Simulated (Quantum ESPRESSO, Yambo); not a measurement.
# Excitons of GaP (P6_3mc): kernels and approximations, part 3 of 4

Wanted: excitons and ε₂ of GaP (P6_3mc), with cost.

Quantum ESPRESSO 7.5 and Yambo 5.3.0; LDA and many-body steps on it, plane waves. Known limits of the many-body steps: not at the basis limit; no spin-orbit coupling; bindings not settled in the k mesh.

So far. Step 8 (Triplet (no exchange term)): The lowest triplet lies at 2.083 eV; without spin-orbit coupling triplets are dark, so no spectrum is read. Step 9 (Empty states on the mesh, 9×9×6 mesh, 44 bands): On this mesh the gap is 1.194 eV.

### 11. k mesh (9×9×6)

This step: Bethe-Salpeter equation on LDA with a scissors shift, plane waves, norm-conserving pseudopotentials.

File bse6.in:

```
optics
bss
bse
em1s
dipoles
rim_cut
RandQpts= 1000000
RandGvec= 1 RL
Chimod= "HARTREE"
BSKmod= "SEX"
BSEmod= "resonant"
BSSmod= "d"
BSENGexx= 20 Ry
BSENGBlk= 4 Ry
% BSEQptR
 1 | 1 |
%
% BSEBands
 24 | 28 |
%
% BEnRange
 0 | 4 | eV
%
% BDmRange
 0.1 | 0.1 | eV
%
BEnSteps= 81
% BLongDir
 1 | 0 | 0 |
%
% BndsRnXs
 9 | 44 |
%
NGsBlkXs= 4 Ry
% LongDrXs
 1 | 1 | 1 |
%
% KfnQP_E
 1.031 | 1.0 | 1.0 |
%
WRbsWF
FFTGvecs= 47 Ry
```

Launch:

```sh
OMP_NUM_THREADS=1 mpirun -n 4 yambo -F bse6.in -J bse6 -C bse6 > bse6.log
```

The log of the run:

```text
 Yambo, version 5.3.0

 [02] CORE Variables Setup
 =========================

  [... cell, symmetries and grids as in the set-up ...]

  [02.05] Energies & Occupations
  ==============================

  [X] === General ===
  [X] Electronic Temperature                        :  0.000000  0.000000 [eV K]
  [X] Bosonic    Temperature                        :  0.000000  0.000000 [eV K]
  [X] Finite Temperature mode                       : no
  [X] El. density                                   :  0.64242E+24 [cm-3]
  [X] Fermi Level                                   :  8.059427 [eV]

  [X] === Gaps and Widths ===
  [X] Conduction Band Min                           :  1.193851 [eV]
  [X] Valence Band Max                              :  0.000000 [eV]
  [X] Filled Bands                                  :  26
  [X] Empty Bands                                   :   27   44
  [X] Direct Gap                                    :  1.193851 [eV]
  [X] Direct Gap localized at k                     :  1
  [X] Indirect Gap                                  :  1.193851 [eV]
  [X] Indirect Gap between kpts                     :  1  1
  [X] Last valence band width                       :  2.909658 [eV]
  [X] 1st conduction band width                     :  1.960791 [eV]

 [03] Transferred momenta grid and indexing
 ==========================================

 [BZ sampling] Q-grid is User defined and/or read from the database

 IBZ Q-points                                      :   62
 BZ  Q-points                                      :   486

 K/Q-points units:
 rlu = crystal or reduced units; cc = cartesian coordinates; iku = interal k-units

 Q [ 1]         [rlu]:  0.000000  0.000000  0.000000
 Q [ 2]         [rlu]:  0.000000  0.000000  0.166667
[...]
X matrix size                                    :   85
  X band range                                     :    9   44
  X e/h energy range                               : -1.000000 -1.000000 [eV]
  X Time ordering                                  : T
  X Hxc Kernel                                     : HARTREE
  X Drude frequency                                :  0.000000  0.000000
  X poles                                          :  100.0000 [o/o]
  RL vectors in the sum                            :  2985
  [r,Vnl] included                                 : yes
  Field direction                                  :  0.577350E-5  0.577350E-5  0.577350E-5
  BZ energy Double Grid                            : no
  BZ energy DbGd points                            : 0
  BZ Q point size factor                           : -1.000000
  X Optical Averaged directions                    : none

 [08] Bethe Salpeter Equation driver
 ===================================

  [08.01] Bethe Salpeter Equation @q1
  ===================================

   [08.01.01] Transition pre-analysis @q1
   ======================================

   [08.01.02] Transition Groups build-up @q1
   =========================================

   [BSK] Transition groups (total):  124
   [BSK] Size (resonant):  2916
   [BSK]         (total):  2916
   [BSK] N. of matrices :  1

   [08.01.03] Loading Dipoles @q1
   ==============================

   [08.01.04] Independent Particles properties @q1
   ===============================================

   ==========================================================

   [BSE] Exchange components :   833
   [BSE] Correlation components :    85   537

    [08.01.05.01] Screened interaction header I/O
    =============================================

    [08.01.05.02] Main kernel loop
    ==============================

    [08.01.05.03] Wave-Function Phases
    ==================================

    [BSE] WF phases found       :  83.76344 [o/o]

   [08.01.06] BSE solver(s) @q1
   ============================

   [08.01.07] Diago Solver @q1
   ===========================

 [11] Game Over & Game summary
```

Hardware: 4 MPI ranks of Arm Neoverse V1, shared host.

Numbers from this step:

```
transitions in the window                                      : 2916
direct gap of the transition levels                            : 2.225 eV
lowest state                                                   : 2.122 eV
first strong exciton (over a fiftieth of the strongest listed) : 2.545 eV
binding of the lowest state below the direct gap               : 0.1031 eV
Coulomb term of one mesh cell                                  : 0.1135 eV
```

The binding is 0.91 times the screened Coulomb term of one mesh cell (0.11 eV), so it is not shown settled.

The lowest state lies at 2.122 eV, 0.103 eV under the direct gap.

The window of bands is narrower than in the first exciton run, so this row is not like for like with it.

The program warns that the window of bands cuts a degenerate level, which breaks the symmetry of states and spectrum.

### 12. Triplet (no exchange term)

bse7.in, as its differences from bse6.in of step 11:

```diff
@@ -12,3 +12,3 @@
 BSSmod= "d"
-BSENGexx= 20 Ry
+BSENGexx= 1 RL
 BSENGBlk= 4 Ry
```

Launch:

```sh
OMP_NUM_THREADS=1 mpirun -n 4 yambo -F bse7.in -J bse7,bse6_W -C bse7 > bse7.log
```

The log of the run:

```text
 Yambo, version 5.3.0

 [02] CORE Variables Setup
 =========================

  [... cell, symmetries and grids as in the set-up ...]

  [02.05] Energies & Occupations
  ==============================

  [X] === General ===
  [X] Electronic Temperature                        :  0.000000  0.000000 [eV K]
  [X] Bosonic    Temperature                        :  0.000000  0.000000 [eV K]
  [X] Finite Temperature mode                       : no
  [X] El. density                                   :  0.64242E+24 [cm-3]
[...]
[06] Dipoles
 ============

  [06.01] Setup: observables and procedures
  =========================================

  [WARNING] [r,Vnl^pseudo] included in position and velocity dipoles.

  [WARNING] In case H contains other non local terms, these are neglected

 [07] Static Dielectric Matrix
 =============================

    [08.01.05.02] Main kernel loop
    ==============================

    [08.01.05.03] Wave-Function Phases
    ==================================

    [BSE] WF phases found       :  83.76344 [o/o]

   [08.01.06] BSE solver(s) @q1
   ============================

   [08.01.07] Diago Solver @q1
   ===========================

 [11] Game Over & Game summary
```

The lowest triplet lies at 2.120 eV; without spin-orbit coupling triplets are dark, so no spectrum is read.

The program warns that the window of bands cuts a degenerate level, which breaks the symmetry of states and spectrum.

### 13. Empty states on the mesh, 12×12×6 mesh, 44 bands

This step: Quantum ESPRESSO 7.5; DFT, LDA, plane waves, norm-conserving pseudopotentials.

File pw.in:

```
&control
  calculation = 'nscf'
  prefix = 'x'
  outdir = 'o'
  pseudo_dir = 'pseudo'
/
&system
  ibrav = 0
  nat = 4
  ntyp = 2
  ecutwfc = 104.0
  nbnd = 44
  force_symmorphic = .true.
/
&electrons
  conv_thr = 1e-9
  electron_maxstep = 80
  diago_full_acc = .true.
  diago_thr_init = 5e-6
/
ATOMIC_SPECIES
  Ga 69.723 Ga.upf
  P 30.974 P.upf
CELL_PARAMETERS angstrom
  3.8417188846 -0.0000000000 0.0000000000
  -1.9208594423 3.3270261483 0.0000000000
  0.0000000000 0.0000000000 6.3329327300
ATOMIC_POSITIONS crystal
  Ga 0.6666666667 0.3333333333 0.5000544900
  Ga 0.3333333333 0.6666666667 0.0000544900
  P 0.6666666667 0.3333333333 0.8739455100
  P 0.3333333333 0.6666666667 0.3739455100
K_POINTS automatic
  12 12 6 0 0 0
```

Launch:

```sh
OMP_NUM_THREADS=1 mpirun -n 4 pw.x -nk 4 -in pw.in > pw.out
```

The log of the run:

```text
[banner, memory and clock lines left out]
Program PWSCF v.7.5 starts

     Atomic positions and unit cell read from directory:
     o/x.save/

     Message from routine setup:
     using ibrav=0 with symmetry is DISCOURAGED, use correct ibrav instead

     G-vector sticks info

     bravais-lattice index     =            0
     lattice parameter (alat)  =       7.2598  a.u.
     unit-cell volume          =     546.2397 (a.u.)^3
     number of atoms/cell      =            4
     number of atomic types    =            2
     number of electrons       =        52.00
[...]
4        P      tau(   4) = (  -0.0000000   0.5773503   0.6164355  )

     number of k points=   100

     Number of k-points >= 100: set verbosity='high' to print them.

     Dense  grid:    78359 G-vectors     FFT dimensions: (  48,  48,  80)

     The potential is recalculated from file :
     o/x.save/charge-density

     Starting wfcs are   34 randomized atomic wfcs +   10 random wfcs

     Band Structure Calculation

     End of band structure calculation

     Number of k-points >= 100: set verbosity='high' to print the bands.

     highest occupied, lowest unoccupied level (ev):     8.0594    9.2533

     XML data file, pseudopotentials, collected wavefunctions
```

Run time: 51 s. Hardware: 4 MPI ranks; peak memory 0.43 GiB.

This step gave:

```yaml
gap: 1.194 eV
k_of_the_valence_top: 0, 0, 0
k_of_the_conduction_bottom: 0, 0, 0
least_direct_gap: 1.194 eV
k_points_computed: 100
lowest_point_of_the_top_converged_band_above_the_valence_top: 13.32 eV
```

On this mesh the gap is 1.194 eV.

### 14. Conversion and set-up

This step: Yambo 5.3.0; conversion and set-up on LDA, plane waves, norm-conserving pseudopotentials.

Launch:

```sh
(cd o/x.save; p2y > p2y.log; mv SAVE ../..); yambo > setup.log
```

The log of the run:

```text
 Yambo, version 5.3.0

 [02] CORE Variables Setup
 =========================

  [02.01] Unit cells
  ==================

  Cell kind             :  HCP
  Atoms in the cell     :  Ga  P
  number of Ga atoms    :  2
  number of P  atoms    :  2

  List of atomic masses
  Mass of Ga    :  69.72300
  Mass of P     :  30.97400

  List of atomic coordinates    : [cc]
  Ga1       :  3.629898  2.095723  5.984406  order 1
  Ga2       : -0.36299E-09   4.1914      0.65211E-03  order 2
  P1       :   3.62990   2.09572  10.45895  order 3
[...]
BZ  Q-points                                      :   864

 K/Q-points units:
 rlu = crystal or reduced units; cc = cartesian coordinates; iku = interal k-units

 Q [  1]        [rlu]:  0.000000  0.000000  0.000000
 Q [  2]        [rlu]:  0.000000  0.000000  0.166667
 Q [  3]        [rlu]:  0.000000  0.000000  0.333333
[...]
[... 38 further rows ...]
 Q [ 49]        [rlu]:  0.166667  0.166667  0.000000
 Q [ 50]        [rlu]:  0.166667  0.166667  0.166667

 Remaining 50 points informations can be written running with -fatlog

  [03.01] X indexes
  =================

   [03.01.01] Sigma indexes
   ========================

 [06] Game Over & Game summary
```

Hardware: 1 MPI rank.

### 15. k mesh (12×12×6)

This step: Bethe-Salpeter equation on LDA with a scissors shift, plane waves, norm-conserving pseudopotentials.

bse9.in, as its differences from bse7.in of step 12:

```diff
@@ -12,3 +12,3 @@
 BSSmod= "d"
-BSENGexx= 1 RL
+BSENGexx= 20 Ry
 BSENGBlk= 4 Ry
@@ -18,3 +18,3 @@
 % BSEBands
- 24 | 28 |
+ 25 | 28 |
 %
```

Launch:

```sh
OMP_NUM_THREADS=1 mpirun -n 4 yambo -F bse9.in -J bse9 -C bse9 > bse9.log
```

The log of the run:

```text
 Yambo, version 5.3.0

 [02] CORE Variables Setup
 =========================

  [... cell, symmetries and grids as in the set-up ...]

  [02.05] Energies & Occupations
  ==============================

  [X] === General ===
  [X] Electronic Temperature                        :  0.000000  0.000000 [eV K]
  [X] Bosonic    Temperature                        :  0.000000  0.000000 [eV K]
  [X] Finite Temperature mode                       : no
  [X] El. density                                   :  0.64242E+24 [cm-3]
[...]
[08.01.04] Independent Particles properties @q1
   ===============================================

   ==========================================================

   [BSE] Exchange components :   833
   [BSE] Correlation components :    85   537

    [08.01.05.01] Screened interaction header I/O
    =============================================

    [08.01.05.02] Main kernel loop
    ==============================

    [08.01.05.03] Wave-Function Phases
    ==================================

    [BSE] WF phases found       :  86.64583 [o/o]

   [08.01.06] BSE solver(s) @q1
   ============================

   [08.01.07] Diago Solver @q1
   ===========================

 [11] Game Over & Game summary
```

Numbers from this step:

| Property | Result |
| --- | --- |
| transitions in the window | 3456 |
| direct gap of the transition levels | 2.225 eV |
| lowest state | 2.139 eV |
| first strong exciton (over a fiftieth of the strongest listed) | 2.560 eV |
| binding of the lowest state below the direct gap | 0.08590 eV |
| Coulomb term of one mesh cell | 0.09572 eV |

The binding is 0.90 times the screened Coulomb term of one mesh cell (0.10 eV), so it is not shown settled.

The lowest state lies at 2.139 eV, 0.086 eV under the direct gap.

The window of bands is narrower than in the first exciton run, so this row is not like for like with it.

The program warns that the window of bands cuts a degenerate level, which breaks the symmetry of states and spectrum.

### 16. Triplet (no exchange term)

bse10.in, as its differences from bse9.in of step 15:

```diff
@@ -12,3 +12,3 @@
 BSSmod= "d"
-BSENGexx= 20 Ry
+BSENGexx= 1 RL
 BSENGBlk= 4 Ry
```

Launch:

```sh
OMP_NUM_THREADS=1 mpirun -n 4 yambo -F bse10.in -J bse10,bse9_W -C bse10 > bse10.log
```

The log of the run:

```text
 Yambo, version 5.3.0

 [02] CORE Variables Setup
 =========================

  [... cell, symmetries and grids as in the set-up ...]

  [02.05] Energies & Occupations
  ==============================

  [X] === General ===
  [X] Electronic Temperature                        :  0.000000  0.000000 [eV K]
  [X] Bosonic    Temperature                        :  0.000000  0.000000 [eV K]
  [X] Finite Temperature mode                       : no
  [X] El. density                                   :  0.64242E+24 [cm-3]
[...]
[06] Dipoles
 ============

  [06.01] Setup: observables and procedures
  =========================================

  [WARNING] [r,Vnl^pseudo] included in position and velocity dipoles.

  [WARNING] In case H contains other non local terms, these are neglected

 [07] Static Dielectric Matrix
 =============================

    [08.01.05.02] Main kernel loop
    ==============================

    [08.01.05.03] Wave-Function Phases
    ==================================

    [BSE] WF phases found       :  86.64583 [o/o]

   [08.01.06] BSE solver(s) @q1
   ============================

   [08.01.07] Diago Solver @q1
   ===========================

 [11] Game Over & Game summary
```

The lowest triplet lies at 2.138 eV; without spin-orbit coupling triplets are dark, so no spectrum is read.

The program warns that the window of bands cuts a degenerate level, which breaks the symmetry of states and spectrum.

### 17. Empty states on the mesh, 12×12×8 mesh, 44 bands

This step: Quantum ESPRESSO 7.5; DFT, LDA, plane waves, norm-conserving pseudopotentials.

Edit pw.in of step 13 so:

```diff
@@ -33,2 +33,2 @@
 K_POINTS automatic
-  12 12 6 0 0 0
+  12 12 8 0 0 0
```

Launch:

```sh
OMP_NUM_THREADS=1 mpirun -n 4 pw.x -nk 4 -in pw.in > pw.out
```

The log of the run:

```text
[banner, memory and clock lines left out]
Program PWSCF v.7.5 starts

     Atomic positions and unit cell read from directory:
     o/x.save/

     Message from routine setup:
     using ibrav=0 with symmetry is DISCOURAGED, use correct ibrav instead

     G-vector sticks info

     bravais-lattice index     =            0
     lattice parameter (alat)  =       7.2598  a.u.
     unit-cell volume          =     546.2397 (a.u.)^3
     number of atoms/cell      =            4
     number of atomic types    =            2
     number of electrons       =        52.00
[...]
4        P      tau(   4) = (  -0.0000000   0.5773503   0.6164355  )

     number of k points=   131

     Number of k-points >= 100: set verbosity='high' to print them.

     Dense  grid:    78359 G-vectors     FFT dimensions: (  48,  48,  80)

     The potential is recalculated from file :
     o/x.save/charge-density

     Starting wfcs are   34 randomized atomic wfcs +   10 random wfcs

     Band Structure Calculation

     End of band structure calculation

     Number of k-points >= 100: set verbosity='high' to print the bands.

     highest occupied, lowest unoccupied level (ev):     8.0594    9.2533

     XML data file, pseudopotentials, collected wavefunctions
```

The job ended after 70 s (4 MPI ranks; peak memory 0.43 GiB).

Numbers from this step:

| Property | Result |
| --- | --- |
| gap | 1.194 eV |
| k of the valence top | 0, 0, 0 |
| k of the conduction bottom | 0, 0, 0 |
| least direct gap | 1.194 eV |
| k points computed | 131 |
| lowest point of the top converged band, above the valence top | 13.32 eV |

On this mesh the gap is 1.194 eV.

### 18. Conversion and set-up

This step: Yambo 5.3.0; conversion and set-up on LDA, plane waves, norm-conserving pseudopotentials.

Launch:

```sh
(cd o/x.save; p2y > p2y.log; mv SAVE ../..); yambo > setup.log
```

The log of the run:

```text
 Yambo, version 5.3.0

 [02] CORE Variables Setup
 =========================

  [02.01] Unit cells
  ==================

  Cell kind             :  HCP
  Atoms in the cell     :  Ga  P
  number of Ga atoms    :  2
  number of P  atoms    :  2

  List of atomic masses
  Mass of Ga    :  69.72300
  Mass of P     :  30.97400

  List of atomic coordinates    : [cc]
  Ga1       :  3.629898  2.095723  5.984406  order 1
  Ga2       : -0.36299E-09   4.1914      0.65211E-03  order 2
  P1       :   3.62990   2.09572  10.45895  order 3
[...]
BZ  Q-points                                      :  1152

 K/Q-points units:
 rlu = crystal or reduced units; cc = cartesian coordinates; iku = interal k-units

 Q [  1]        [rlu]:  0.000000  0.000000  0.000000
 Q [  2]        [rlu]:  0.000000  0.000000  0.125000
 Q [  3]        [rlu]:  0.000000  0.000000  0.250000
[...]
[... 38 further rows ...]
 Q [ 49]        [rlu]:  0.083333  0.250000  0.375000
 Q [ 50]        [rlu]:  0.083333  0.250000 -0.500000

 Remaining 81 points informations can be written running with -fatlog

  [03.01] X indexes
  =================

   [03.01.01] Sigma indexes
   ========================

 [06] Game Over & Game summary
```

Hardware: 1 MPI rank.

[end of part 3 of 4]

[Paths, hosts, dates, memory and timing lines, banners, echoed tables and standing remarks are left out of the program output.]

[Logs are printed without paths, hosts, clocks, repeated set-up lines and the standing remarks that a program may print on its own settings, such as how far it seeks lower states.]

[Runs of the session that timed out or met a known fault of the program may be left out.]

[Hosts, paths, dates, database ids (printed as entryN), source tags and the programs' standing remarks are cut or masked in the printed files.]
